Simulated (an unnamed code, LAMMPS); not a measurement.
# Settings and their price: Zn2+ BF4- in dimethoxyethane and tetrahydrofuran at 360 K (85 atoms)

Density of this cell: 1.19 g/cm³. The cell holds 85 atoms: 20 C, 8 O, 46 H, 2 B, 8 F and 1 Zn. Cell: a = 9.703 Å, b = 9.703 Å, c = 9.703 Å, α = 90.0°, β = 90.0°, γ = 90.0°. 3 dimethoxyethane, 2 tetrahydrofuran, 1 Zn2+, 2 BF4- placed at random, at 1.19 g/cm³; overlaps pushed apart, then 10 ps at 550 K with stiff harmonic cages for PF6 and BF4 with UFF radii; divalent ions of Li, Roberts, Chakravorty and Merz (J. Chem. Theory Comput. 9, 2733 (2013)); MMFF94 bonds, angles, torsions, charges and radii (Halgren, J. Comput. Chem. 17, 490 (1996)) in harmonic and 12-6 forms; charges of ions scaled by 0.8. Snapshot after 30 ps at 360 K and fixed volume.

Geometry: as built.

Reference run: Kohn-Sham DFT, PBE+D3(BJ), PAW (set soft_2), plane waves (unnamed code), cutoff 420 eV, Γ point, fixed occupations.

```
r.m.s. force component                           : 1.151 eV/Å
pressure                                         : 4.672 GPa
gap (highest filled to lowest empty level) : 4.249 eV
SCF cycles                                       : 10
time                                             : 8.1 s on 4 threads of Arm Neoverse V2, shared host
```

Variants, in no order:
A. functional BLYP+D3(BJ)
B. norm-conserving potentials (1320 eV)
C. functional LDA (no dispersion)

Q: Order the variants from the smallest to the largest r.m.s. change of the forces.

B, A, C.

```tsv
variant	Δ force, r.m.s. (meV/Å)	share of r.m.s. force (%)
B. norm-conserving potentials (1320 eV)	10.6	0.920
A. functional BLYP+D3(BJ)	141	12.2
C. functional LDA (no dispersion)	278	24.2
```

[Logs are printed without paths, hosts, clocks, repeated set-up lines and the standing remarks that a program may print on its own settings, such as how far it seeks lower states.]

[Hosts, paths, dates, database ids (printed as entryN), source tags and the programs' standing remarks are cut or masked in the printed files.]

[The MMFF94 radii named for the starting cell were scaled by 0.96; in molecules described by MMFF94, hydrogen bound to N, O or S took a small fixed 12-6 site in their place.]
